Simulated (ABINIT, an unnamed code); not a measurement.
**InP (F-43m): elastic constants by linear response**

Wanted: the second derivatives of the energy of InP (F-43m) by strain, field and displacement.

Program: ABINIT 10.8.3. Level of theory: DFT LDA, scalar-relativistic, plane waves, HGH norm-conserving pseudopotentials. Results are calculated unless marked as measured.

The database entry behind the starting cell differs from later determinations by our own check (0.1 to 0.3 % short, probably kX units), so it need not match the best structure at ambient conditions.

### Step 1. The starting structure

It takes space group F-43m (No. 216, cubic). Conventional cell: a = 5.861 Å, b = 5.861 Å, c = 5.861 Å, α = 90.00°, β = 90.00°, γ = 90.00°. Nearest to In lie 4 P at 2.54 Å. P has 4 In at 2.54 Å nearest. Farther neighbours are not listed.

### Step 2. A probe with smearing

A first run with smearing and empty bands tells whether the crystal has a gap, which decides between fixed occupations and smearing later on.

probe.abi reads:

```
# ground state
tolvrs 1.0d-08
prtden 1
prtwf 1

# basis, mesh and filling
ecut 31.0
ecutsm 3.0
ixc 7
ngkpt 6 6 6
nshiftk 1
shiftk 0.0 0.0 0.0
istwfk *1
occopt 7
tsmear 0.005
nband 9
nstep 100
diemac 9.0
prtebands 0
prtgsr 0
useylm 1

# cell and atoms
acell 7.83169184 7.83169184 7.83169184
rprim 
    -0.7071067812 0.0 0.7071067812
    0.0 0.7071067812 0.7071067812
    -0.7071067812 0.7071067812 0.0
ntypat 2
znucl 49 15
natom 2
typat 1 2
xred 
    0.0 0.0 0.0
    0.25 0.25 0.25
pp_dirpath "./pseudo"
pseudos "In.hgh, P.hgh"
```

Launch:

```bash
$ OMP_NUM_THREADS=1 mpirun -n 4 abinit probe.abi > probe.log
```

Numbers of over 12 decimals in the logs are rounded to 6 here.

probe.abo, the main output file:

```text
[banners, grids, parts of the stress and lines that vanish by symmetry left out]
- input  file    -> probe.abi
- output file    -> probe.abo
- root for input  files -> probei
[...]
Symmetries : space group F-4 3 m (#216); Bravais cF (face-center cubic)
[...]
mpw =        2822          nfft =       64000          nkpt =          16
[...]
== DATASET  1 ==================================================================
[...]
cutoff_energies: {ecut:  31.0, pawecutdg:  -1.0, }
[...]
Exchange-correlation functional for the present dataset will be:
  LDA: Perdew-Wang 92 LSD fit to Ceperley-Alder data - ixc=7
[...]
ETOT  1  -8.672533    -8.673E+00 2.357E-02 1.954E+02
 ETOT  2  -8.702610    -3.008E-02 1.078E-03 1.880E+01
 ETOT  3  -8.705197    -2.587E-03 1.608E-04 1.487E+00
 ETOT  4  -8.705334    -1.370E-04 3.451E-04 1.117E-02
 ETOT  5  -8.705335    -5.785E-07 2.779E-06 9.371E-05
 ETOT  6  -8.705335    -5.527E-09 1.385E-05 1.109E-06
 ETOT  7  -8.705335    -8.691E-11 1.388E-07 6.140E-09
 At SCF step    7       vres2   =  6.14E-09 < tolvrs=  1.00E-08 =>converged.
[...]
sigma(1 1)=  1.49327677E-04  sigma(3 2)=  0.00000000E+00
  sigma(2 2)=  1.49327677E-04  sigma(3 1)=  0.00000000E+00
  sigma(3 3)=  1.49327677E-04  sigma(2 1)=  0.00000000E+00
[...]
convergence: {deltae: -8.691E-11, res2:  6.140E-09, residm:  1.388E-07, diffor: null, }
etotal    :  -8.70533451E+00
[...]
sigma(1 1)=  1.49327677E-04  sigma(3 2)=  0.00000000E+00
  sigma(2 2)=  1.49327677E-04  sigma(3 1)=  0.00000000E+00
  sigma(3 3)=  1.49327677E-04  sigma(2 1)=  0.00000000E+00
[...]
- sigma(1 1)=  4.39337193E+00  sigma(3 2)=  0.00000000E+00
- sigma(2 2)=  4.39337193E+00  sigma(3 1)=  0.00000000E+00
- sigma(3 3)=  4.39337193E+00  sigma(2 1)=  0.00000000E+00
[...]
fcart     -0.0000000000E+00 -0.0000000000E+00 -0.0000000000E+00
           strten      1.4932767662E-04  1.4932767662E-04  1.4932767662E-04
================================================================================

[key lines of the parts left out:]
pressure_GPa:  -4.3934E+00
```

It took 2.6 s on 4 MPI ranks of Arm Neoverse V2, shared host; 10 s of CPU time.

Read from the output:

```yaml
volume_per_atom: 25.17 Å³
pressure: -4.393 GPa
gap_on_the_k_mesh: 0.7861 eV
```

A gap of 0.79 eV opens on this mesh, so the crystal is taken as an insulator.

### Step 3. Relaxing the cell and atoms

The harmonic expansion needs vanishing forces, and a free crystal bears no stress, so cell and atoms are brought to rest. Stress is more sensitive to the basis than forces are: the last 3 Ha under the cutoff are smoothed with ecutsm.

relax.abi reads:

```
# relaxation
ionmov 2
optcell 2
dilatmx 1.08
ntime 40
tolmxf 1.0d-05
tolvrs 1.0d-14
prtwf 0
prtden 0
chksymtnons 0

# basis, mesh and filling
ecut 31.0
ecutsm 3.0
ixc 7
ngkpt 8 8 8
nshiftk 1
shiftk 0.0 0.0 0.0
istwfk *1
occopt 1
nband 4
nstep 100
diemac 9.0
prtebands 0
prtgsr 0
useylm 1

# cell and atoms
acell 7.83169184 7.83169184 7.83169184
rprim 
    -0.7071067812 0.0 0.7071067812
    0.0 0.7071067812 0.7071067812
    -0.7071067812 0.7071067812 0.0
ntypat 2
znucl 49 15
natom 2
typat 1 2
xred 
    0.0 0.0 0.0
    0.25 0.25 0.25
pp_dirpath "./pseudo"
pseudos "In.hgh, P.hgh"
```

Launch:

```bash
$ OMP_NUM_THREADS=1 mpirun -n 4 abinit relax.abi > relax.log
```

relax.abo, the main output file:

```text
[banners, grids, parts of the stress and lines that vanish by symmetry left out]
- input  file    -> relax.abi
- output file    -> relax.abo
- root for input  files -> relaxi
[...]
Symmetries : space group F-4 3 m (#216); Bravais cF (face-center cubic)
[...]
mpw =        3551          nfft =       91125          nkpt =          29
[...]
== DATASET  1 ==================================================================
[...]
cutoff_energies: {ecut:  31.0, pawecutdg:  -1.0, }
[...]
Exchange-correlation functional for the present dataset will be:
  LDA: Perdew-Wang 92 LSD fit to Ceperley-Alder data - ixc=7
[...]
ETOT  1  -8.673284    -8.673E+00 2.556E-02 2.796E+02
 ETOT  2  -8.702937    -2.965E-02 2.850E-05 2.739E+01
 ETOT  3  -8.705618    -2.681E-03 5.167E-05 2.066E+00
 ETOT  4  -8.705748    -1.306E-04 5.553E-06 1.665E-02
 ETOT  5  -8.705749    -6.342E-07 3.930E-07 7.986E-05
[...]
At SCF step   13       vres2   =  1.83E-15 < tolvrs=  1.00E-14 =>converged.
[...]
sigma(1 1)=  1.49029564E-04  sigma(3 2)=  0.00000000E+00
  sigma(2 2)=  1.49029564E-04  sigma(3 1)=  0.00000000E+00
  sigma(3 3)=  1.49029564E-04  sigma(2 1)=  0.00000000E+00
[...]
convergence: {deltae:  2.132E-14, res2:  1.830E-15, residm:  2.217E-13, diffor: null, }
etotal    :  -8.70574896E+00
[...]
ETOT  1  -8.706239    -8.706E+00 2.359E-03 1.271E+00
[...]
At SCF step    9       vres2   =  1.18E-15 < tolvrs=  1.00E-14 =>converged.
[...]
sigma(1 1)=  1.23804708E-04  sigma(3 2)=  0.00000000E+00
  sigma(2 2)=  1.23804708E-04  sigma(3 1)=  0.00000000E+00
  sigma(3 3)=  1.23804708E-04  sigma(2 1)=  0.00000000E+00
[...]
convergence: {deltae:  3.038E-13, res2:  1.177E-15, residm:  2.464E-18, diffor: null, }
etotal    :  -8.70636844E+00
[...]
ETOT  1  -8.705175    -8.705E+00 8.218E-02 2.433E+01
[...]
At SCF step   10       vres2   =  3.52E-16 < tolvrs=  1.00E-14 =>converged.
[...]
sigma(1 1)= -1.55699787E-05  sigma(3 2)=  0.00000000E+00
  sigma(2 2)= -1.55699787E-05  sigma(3 1)=  0.00000000E+00
  sigma(3 3)= -1.55699787E-05  sigma(2 1)=  0.00000000E+00
[...]
convergence: {deltae:  6.466E-13, res2:  3.524E-16, residm:  8.702E-20, diffor: null, }
etotal    :  -8.70753790E+00
[...]
ETOT  1  -8.707525    -8.708E+00 5.994E-10 2.853E-01
[...]
At SCF step    9       vres2   =  5.96E-16 < tolvrs=  1.00E-14 =>converged.
[...]
sigma(1 1)=  1.25678926E-06  sigma(3 2)=  0.00000000E+00
  sigma(2 2)=  1.25678926E-06  sigma(3 1)=  0.00000000E+00
  sigma(3 3)=  1.25678926E-06  sigma(2 1)=  0.00000000E+00
[...]
convergence: {deltae: -3.091E-13, res2:  5.964E-16, residm:  6.629E-20, diffor: null, }
etotal    :  -8.70755273E+00
[...]
ETOT  1  -8.707553    -8.708E+00 9.895E-10 1.603E-03
[...]
ETOT  7  -8.707553    -2.132E-14 1.243E-18 4.934E-14
 ETOT  8  -8.707553     1.208E-13 3.582E-20 2.615E-16
 At SCF step    8       vres2   =  2.61E-16 < tolvrs=  1.00E-14 =>converged.
[...]
sigma(1 1)=  1.06747126E-08  sigma(3 2)=  0.00000000E+00
  sigma(2 2)=  1.06747126E-08  sigma(3 1)=  0.00000000E+00
  sigma(3 3)=  1.06747126E-08  sigma(2 1)=  0.00000000E+00
[...]
convergence: {deltae:  1.208E-13, res2:  2.615E-16, residm:  3.582E-20, diffor: null, }
etotal    :  -8.70755283E+00
[...]
At Broyd/MD step   5, gradients are converged :
[...]
sigma(1 1)=  1.06747126E-08  sigma(3 2)=  0.00000000E+00
  sigma(2 2)=  1.06747126E-08  sigma(3 1)=  0.00000000E+00
  sigma(3 3)=  1.06747126E-08  sigma(2 1)=  0.00000000E+00
[...]
- sigma(1 1)=  3.14060887E-04  sigma(3 2)=  0.00000000E+00
- sigma(2 2)=  3.14060887E-04  sigma(3 1)=  0.00000000E+00
- sigma(3 3)=  3.14060887E-04  sigma(2 1)=  0.00000000E+00
[...]
fcart     -0.0000000000E+00 -0.0000000000E+00 -0.0000000000E+00
           strten      1.0674712572E-08  1.0674712572E-08  1.0674712572E-08
================================================================================

[key lines of the parts left out:]
pressure_GPa:  -3.1406E-04
Total energy (etotal) [Ha]= -8.70755282818408E+00
```

Run time: 17 s. Hardware: 4 MPI ranks.

Step by step:

```tsv
step	energy less that of the first step (eV)	largest force (eV/Å)	volume (Å³)
1	0.0000	0.0000	50.33
2	-0.0169	0.0000	49.66
3	-0.0487	0.0000	46.68
4	-0.0491	0.0000	46.99
5	-0.0491	0.0000	46.97
```

```tsv
conventional cell, symmetrised	before	after	change
a (Å)	5.861	5.727	-2.3 %
b (Å)	5.861	5.727	-2.3 %
c (Å)	5.861	5.727	-2.3 %
volume (Å³/atom)	25.17	23.48	-6.7 %
```

The relaxed structure:

```xyz
2
Lattice="-2.8637 0.0000 2.8637 0.0000 2.8637 2.8637 -2.8637 2.8637 0.0000" Properties=species:S:1:pos:R:3 pbc="T T T"
In    0.0000    0.0000    0.0000
P    -1.4318    1.4318    1.4318
```

Read from the output:

```
volume per atom : 23.48 Å³
pressure        : -3.14e-4 GPa
```

The volume changes by -6.7 % in this run and stands -6.7 % from the first cell.

### Step 4. Self-consistent run for the response

The response is built on these wavefunctions, so the potential is converged far more tightly than an energy would need. The mesh is shifted off Γ, since shifted meshes converge sums over the zone faster. ecutsm smooths the kinetic energy at the cutoff, which the strain response needs since the basis changes with the cell.

gs.abi reads:

```
# ground state
tolvrs 1.0d-16
prtden 1
prtwf 1

# basis, mesh and filling
ecut 31.0
ecutsm 3.0
ixc 7
ngkpt 6 6 6
nshiftk 4
shiftk 
    0.5 0.5 0.5
    0.5 0.0 0.0
    0.0 0.5 0.0
    0.0 0.0 0.5
istwfk *1
occopt 1
nband 4
nstep 100
diemac 9.0
prtebands 0
prtgsr 0
useylm 1

# cell and atoms
acell 7.653106437 7.653106437 7.653106437
rprim 
    -0.7071067812 0.0 0.7071067812
    0.0 0.7071067812 0.7071067812
    -0.7071067812 0.7071067812 0.0
ntypat 2
znucl 49 15
natom 2
typat 1 2
xred 
    0.0 0.0 0.0
    0.25 0.25 0.25
pp_dirpath "./pseudo"
pseudos "In.hgh, P.hgh"
```

Launch:

```bash
$ OMP_NUM_THREADS=1 mpirun -n 4 abinit gs.abi > gs.log
```

gs.abo, the main output file:

```text
[banners, grids, parts of the stress and lines that vanish by symmetry left out]
- input  file    -> gs.abi
- output file    -> gs.abo
- root for input  files -> gsi
[...]
Symmetries : space group F-4 3 m (#216); Bravais cF (face-center cubic)
[...]
mpw =        2667          nfft =       64000          nkpt =          28
[...]
== DATASET  1 ==================================================================
[...]
cutoff_energies: {ecut:  31.0, pawecutdg:  -1.0, }
[...]
Exchange-correlation functional for the present dataset will be:
  LDA: Perdew-Wang 92 LSD fit to Ceperley-Alder data - ixc=7
[...]
ETOT  1  -8.673312    -8.673E+00 2.494E-02 2.148E+02
 ETOT  2  -8.705175    -3.186E-02 8.052E-06 1.776E+01
 ETOT  3  -8.707515    -2.340E-03 3.761E-05 1.281E+00
 ETOT  4  -8.707625    -1.096E-04 7.166E-07 9.136E-03
 ETOT  5  -8.707625    -5.083E-07 5.675E-09 5.327E-05
[...]
ETOT 11  -8.707625    -2.558E-13 1.869E-17 2.857E-15
 ETOT 12  -8.707625    -1.972E-13 6.041E-19 2.963E-18
 At SCF step   12       vres2   =  2.96E-18 < tolvrs=  1.00E-16 =>converged.
[...]
sigma(1 1)= -2.84314933E-07  sigma(3 2)=  0.00000000E+00
  sigma(2 2)= -2.84314933E-07  sigma(3 1)=  0.00000000E+00
  sigma(3 3)= -2.84314933E-07  sigma(2 1)=  0.00000000E+00
[...]
convergence: {deltae: -1.972E-13, res2:  2.963E-18, residm:  6.041E-19, diffor: null, }
etotal    :  -8.70762524E+00
[...]
sigma(1 1)= -2.84314933E-07  sigma(3 2)=  0.00000000E+00
  sigma(2 2)= -2.84314933E-07  sigma(3 1)=  0.00000000E+00
  sigma(3 3)= -2.84314933E-07  sigma(2 1)=  0.00000000E+00
[...]
- sigma(1 1)= -8.36483411E-03  sigma(3 2)=  0.00000000E+00
- sigma(2 2)= -8.36483411E-03  sigma(3 1)=  0.00000000E+00
- sigma(3 3)= -8.36483411E-03  sigma(2 1)=  0.00000000E+00
[...]
fcart     -0.0000000000E+00 -0.0000000000E+00 -0.0000000000E+00
           strten     -2.8431493251E-07 -2.8431493251E-07 -2.8431493251E-07
================================================================================

[key lines of the parts left out:]
pressure_GPa:   8.3648E-03
```

Elapsed: 3 s, on 4 MPI ranks.

This step gave:

| Property | Result |
| --- | --- |
| pressure | 0.008365 GPa |

The cell stands at 0.0084 GPa, close enough for phonons.

### Step 5. The gap at rest

Empty bands on the ground state's density check that the gap assumed so far is there in this cell.

gap.abi reads:

```
# empty bands on the ground state's density
iscf -2
getden_filepath "gso_DEN"
tolwfr 1.0d-12
nbdbuf 2
prtwf 0

# basis, mesh and filling
ecut 31.0
ecutsm 3.0
ixc 7
ngkpt 8 8 8
nshiftk 1
shiftk 0.0 0.0 0.0
istwfk *1
occopt 1
nband 8
nstep 100
diemac 9.0
prtebands 0
prtgsr 0
useylm 1

# cell and atoms
acell 7.653106437 7.653106437 7.653106437
rprim 
    -0.7071067812 0.0 0.7071067812
    0.0 0.7071067812 0.7071067812
    -0.7071067812 0.7071067812 0.0
ntypat 2
znucl 49 15
natom 2
typat 1 2
xred 
    0.0 0.0 0.0
    0.25 0.25 0.25
pp_dirpath "./pseudo"
pseudos "In.hgh, P.hgh"
```

Launch:

```bash
$ OMP_NUM_THREADS=1 mpirun -n 4 abinit gap.abi > gap.log
```

gap.abo, the main output file:

```text
[banners, grids, parts of the stress and lines that vanish by symmetry left out]
- input  file    -> gap.abi
- output file    -> gap.abo
- root for input  files -> gapi
[...]
Symmetries : space group F-4 3 m (#216); Bravais cF (face-center cubic)
[...]
mpw =        2655          nfft =       64000          nkpt =          29
[...]
== DATASET  1 ==================================================================
[...]
cutoff_energies: {ecut:  31.0, pawecutdg:  -1.0, }
[...]
Exchange-correlation functional for the present dataset will be:
  LDA: Perdew-Wang 92 LSD fit to Ceperley-Alder data - ixc=7
[...]
-outvars: echo values of variables after computation
            acell      7.6531064370E+00  7.6531064370E+00  7.6531064370E+00 Bohr
================================================================================
```

Run time: 2.6 s. Hardware: 4 MPI ranks.

Numbers from this step:

```yaml
gap_on_the_k_mesh: 1.241 eV
```

In this cell the gap on the mesh is 1.2 eV, direct, so fixed occupations hold.

(Part 1 of 4 ends here.)

[Host names and launcher messages were left out of these logs when they were recorded.]

[Logs are printed without paths, hosts, clocks, repeated set-up lines and the standing remarks that a program may print on its own settings, such as how far it seeks lower states.]

[Hosts, paths, dates, database ids (printed as entryN), source tags and the programs' standing remarks are cut or masked in the printed files.]
